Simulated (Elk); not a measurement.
# Optical spectrum of LiBr, level by level, part 2 of 2

How far do the settings move the optical read-outs of LiBr?

Elk 11.2.3 (patched build); DFT, LDA, all-electron APW+lo, Dirac cores, scalar-relativistic bands, independent-particle optical response without local fields.

So far. Step 9 (Functional TB-mBJ): ε∞ goes from 3.88 to 3.06 and the main peak goes from 7.63 to 9.23 eV, at 2.4 times the base run's time with the bands' step included (this step alone took 1.1 s, against 0.96 s). Step 10 (RPA with local fields, TB-mBJ): Against “functional TB-mBJ”: ε∞ goes from 3.06 to 2.55 and the main peak goes from 9.23 to 9.26 eV, at 7.2 times that run's time with the bands' step included (this step alone took 1.8 min, against 1.1 s).

### 11. Bootstrap kernel, TB-mBJ (continued)

The Im ε has structure finer than the step of the table below, so its rows give means over 0.5 eV, whole bins alone (the curve runs from 0.0400 to 16.0 eV). Peaks (eV: height): RPA with local fields, TB-mBJ 8.00: 3.38, 8.76: 4.54, 9.28: 5.06, 11.04: 3.25; bootstrap kernel, TB-mBJ 7.84: 8.12, 8.56: 6.66.

The runs together. Table of Im ε by photon energy; means over each step:

```csv
photon energy (eV),"RPA with local fields, TB-mBJ","bootstrap kernel, TB-mBJ"
0.5,0.00214,0.00336
1.0,0.00436,0.00687
1.5,0.00673,0.0107
2.0,0.00936,0.0150
2.5,0.0124,0.0201
3.0,0.0159,0.0263
3.5,0.0203,0.0343
4.0,0.0260,0.0451
4.5,0.0336,0.0605
5.0,0.0445,0.0843
5.5,0.0615,0.125
6.0,0.0926,0.211
6.5,0.185,0.521
7.0,0.542,2.05
7.5,1.46,5.87
8.0,2.95,6.38
8.5,3.31,5.59
9.0,4.22,4.28
9.5,3.38,2.57
10.0,2.53,2.60
10.5,2.79,3.03
11.0,3.18,2.98
11.5,2.90,2.53
12.0,2.77,2.43
12.5,2.64,2.05
13.0,2.42,1.90
13.5,2.16,1.60
14.0,1.94,1.31
14.5,1.13,0.853
15.0,0.987,0.782
15.5,0.930,0.769
```

Against “RPA with local fields, TB-mBJ”: ε∞ goes from 2.55 to 2.93 and the main peak, at 9.26 eV before, now lies at 7.84 eV, at about the same cost with the bands' step included (this step alone took 1.8 min, against 1.8 min).

### 12. Ground state with TB-mBJ and spin-orbit coupling

This step: DFT, mBJ, all-electron APW+lo, Dirac cores, scalar-relativistic bands with second-variational spin-orbit coupling, ground state (Elk 11.2.3 (patched build)).

File elk.in:

```
tasks
  1
  120

xctype
  100 208 12

metagga
  .true.

nempty
  12

lorbcnd
  .true.

rgkmax
  7.0

spinorb
  .true.

cmagz
  .true.

swidth
  0.0018375

maxscl
  100

epsengy
  1e-05

sppath
  './'

avec
  0.000000000000 5.197975164702 5.197975164702
  5.197975164702 0.000000000000 5.197975164702
  5.197975164702 5.197975164702 0.000000000000

atoms
  2
  'Br.in'
  1
  0.500000000000 0.500000000000 0.500000000000   0.000 0.000 0.000
  'Li.in'
  1
  0.000000000000 0.000000000000 0.000000000000   0.000 0.000 0.000

ngridk
  10 10 10
```

On the command line:

```console
OMP_NUM_THREADS=4 elk
```

Wall time 31 s (4 threads of Arm Neoverse V2, shared host); peak memory 0.35 GiB.

Read-outs, printed or worked out from the files:

```
Fermi energy           : 2.165 eV
gap on the k-mesh      : 6.568 eV
direct gap on the mesh : 6.568 eV
total moment           : -2.95e-25 μB
```

With TB-mBJ and spin-orbit coupling the gap on the mesh is 6.57 eV, against 4.64 eV in the first ground state.

### 13. Spin-orbit coupling, TB-mBJ

Spin-orbit coupling splits p, d and f bands, most on heavy atoms, and doubles the states to solve for.

This step: DFT, mBJ, all-electron APW+lo, Dirac cores, scalar-relativistic bands with second-variational spin-orbit coupling, independent-particle optical response without local fields (Elk 11.2.3 (patched build)).

Edit elk.in of step 12 so:

```diff
@@ -1,4 +1,6 @@
 tasks
-  1
-  120
+  121
+
+optcomp
+  1 1
 
@@ -26,9 +28,7 @@
 swidth
-  0.0018375
+  0.0055124
 
-maxscl
-  100
-
-epsengy
-  1e-05
+wplot
+  400 100 0
+  0.0 0.58799
```

On the command line:

```console
OMP_NUM_THREADS=4 elk
```

Run time: 3.6 s. Hardware: 4 threads; peak memory 0.05 GiB; 14 s of CPU time.

Numbers from this step:

| Quantity | Value |
| --- | --- |
| electronic dielectric constant ε∞, mean over x, y and z (by symmetry where fewer were run) | 3.064 |
| main peak of Im epsilon, first axis | 9.217 eV |

TB-mBJ gaps from this build of Elk lie 0.1 to 0.25 eV off published all-electron values in test cases.

The runs together. The Im ε by photon energy; read off at these points:

```csv
photon energy (eV),functional TB-mBJ,"spin-orbit coupling, TB-mBJ"
0.00,0,0
0.50,0.00311,0.00313
1.00,0.00634,0.00637
1.50,0.00979,0.00983
2.00,0.0136,0.0137
2.50,0.0180,0.0181
3.00,0.0232,0.0233
3.50,0.0296,0.0297
4.00,0.0377,0.0380
4.50,0.0485,0.0490
5.00,0.0638,0.0645
5.50,0.0872,0.0885
6.00,0.128,0.131
6.50,0.227,0.257
7.00,0.651,0.707
7.50,1.87,1.79
8.00,4.31,3.68
8.50,4.51,5.28
8.76,7.16,6.81
9.00,6.03,5.76
9.20,7.80,7.99
9.24,7.90,7.95
9.50,4.93,4.81
10.00,6.09,6.04
10.28,7.04,6.64
10.50,6.71,6.91
11.00,5.29,4.97
11.50,4.21,4.06
12.00,3.51,3.50
12.50,2.37,2.34
13.00,2.04,1.99
13.50,1.57,1.61
14.00,0.981,1.03
14.50,0.923,0.907
15.00,0.751,0.804
15.50,0.777,0.799
```

Against “functional TB-mBJ”: ε∞ stays at 3.06 and the main peak hardly moves (9.229 to 9.217 eV), at 2.0 times that run's time with the bands' step included (this step alone took 3.6 s, against 1.1 s).

### 14. The ladder

Times include the step that made the bands; memory is that of the last step alone.

Times are for 4 threads of Arm Neoverse V2, shared host. The series side by side:

```csv
no.,run,"electronic dielectric constant ε∞, mean over x, y and z (by symmetry where fewer were run)","main peak of Im epsilon, first axis (eV)",time,memory (GiB)
1,independent particles,3.877,7.633,7 s,0.04
2,RPA with local fields,3.302,7.677,76 s,0.06
3,bootstrap kernel,3.784,6.016,76 s,0.06
4,functional PBE,3.725,7.859,8.6 s,0.04
5,functional TB-mBJ,3.062,9.229,17 s,0.05
6,"RPA with local fields, TB-mBJ",2.550,9.262,2.1 min,0.1
7,"bootstrap kernel, TB-mBJ",2.934,7.844,2.1 min,0.1
8,"spin-orbit coupling, TB-mBJ",3.064,9.217,35 s,0.05
```

### 15. Results

| Property | Result |
| --- | --- |
| electronic dielectric constant ε∞, mean over x, y and z (by symmetry where fewer were run) (independent particles) | 3.88 |
| main peak of Im epsilon, first axis | 7.63 eV |

**Reading.** ε∞ moves most in “RPA with local fields, TB-mBJ” (-34 %), “bootstrap kernel, TB-mBJ, local fields included” (-24 %) and “functional TB-mBJ” (-21 %). It changes by under 1 % in “spin-orbit coupling, TB-mBJ, against functional TB-mBJ”. On the mesh the gap is 4.64 eV and the least direct gap 4.64 eV. With PBE the gap on the mesh is 4.94 eV, against 4.64 eV in the first ground state. With TB-mBJ the gap on the mesh is 6.73 eV, against 4.64 eV in the first ground state. With TB-mBJ and spin-orbit coupling the gap on the mesh is 6.57 eV, against 4.64 eV in the first ground state. Across the runs of step 14 the electronic dielectric constant ε∞, mean over x, y and z (by symmetry where fewer were run) runs from 2.55 (RPA with local fields, TB-mBJ) to 3.88 (independent particles), while the wall time spans a factor of 18. In the base spectrum excitons and phonon-assisted transitions are missing, and so are local fields; LDA gaps are as a rule too small, which pulls the onset down and ε∞ up. Long-range and bootstrap kernels model the attraction of electron and hole only roughly. The sum runs over mesh points, so small or evenly spaced maxima can still be ripples of the mesh.

[Machine, clock and banner lines and Python warnings are left out of the logs.]

[Logs are printed without paths, hosts, clocks, repeated set-up lines and the standing remarks that a program may print on its own settings, such as how far it seeks lower states.]

[Hosts, paths, dates, database ids (printed as entryN), source tags and the programs' standing remarks are cut or masked in the printed files.]
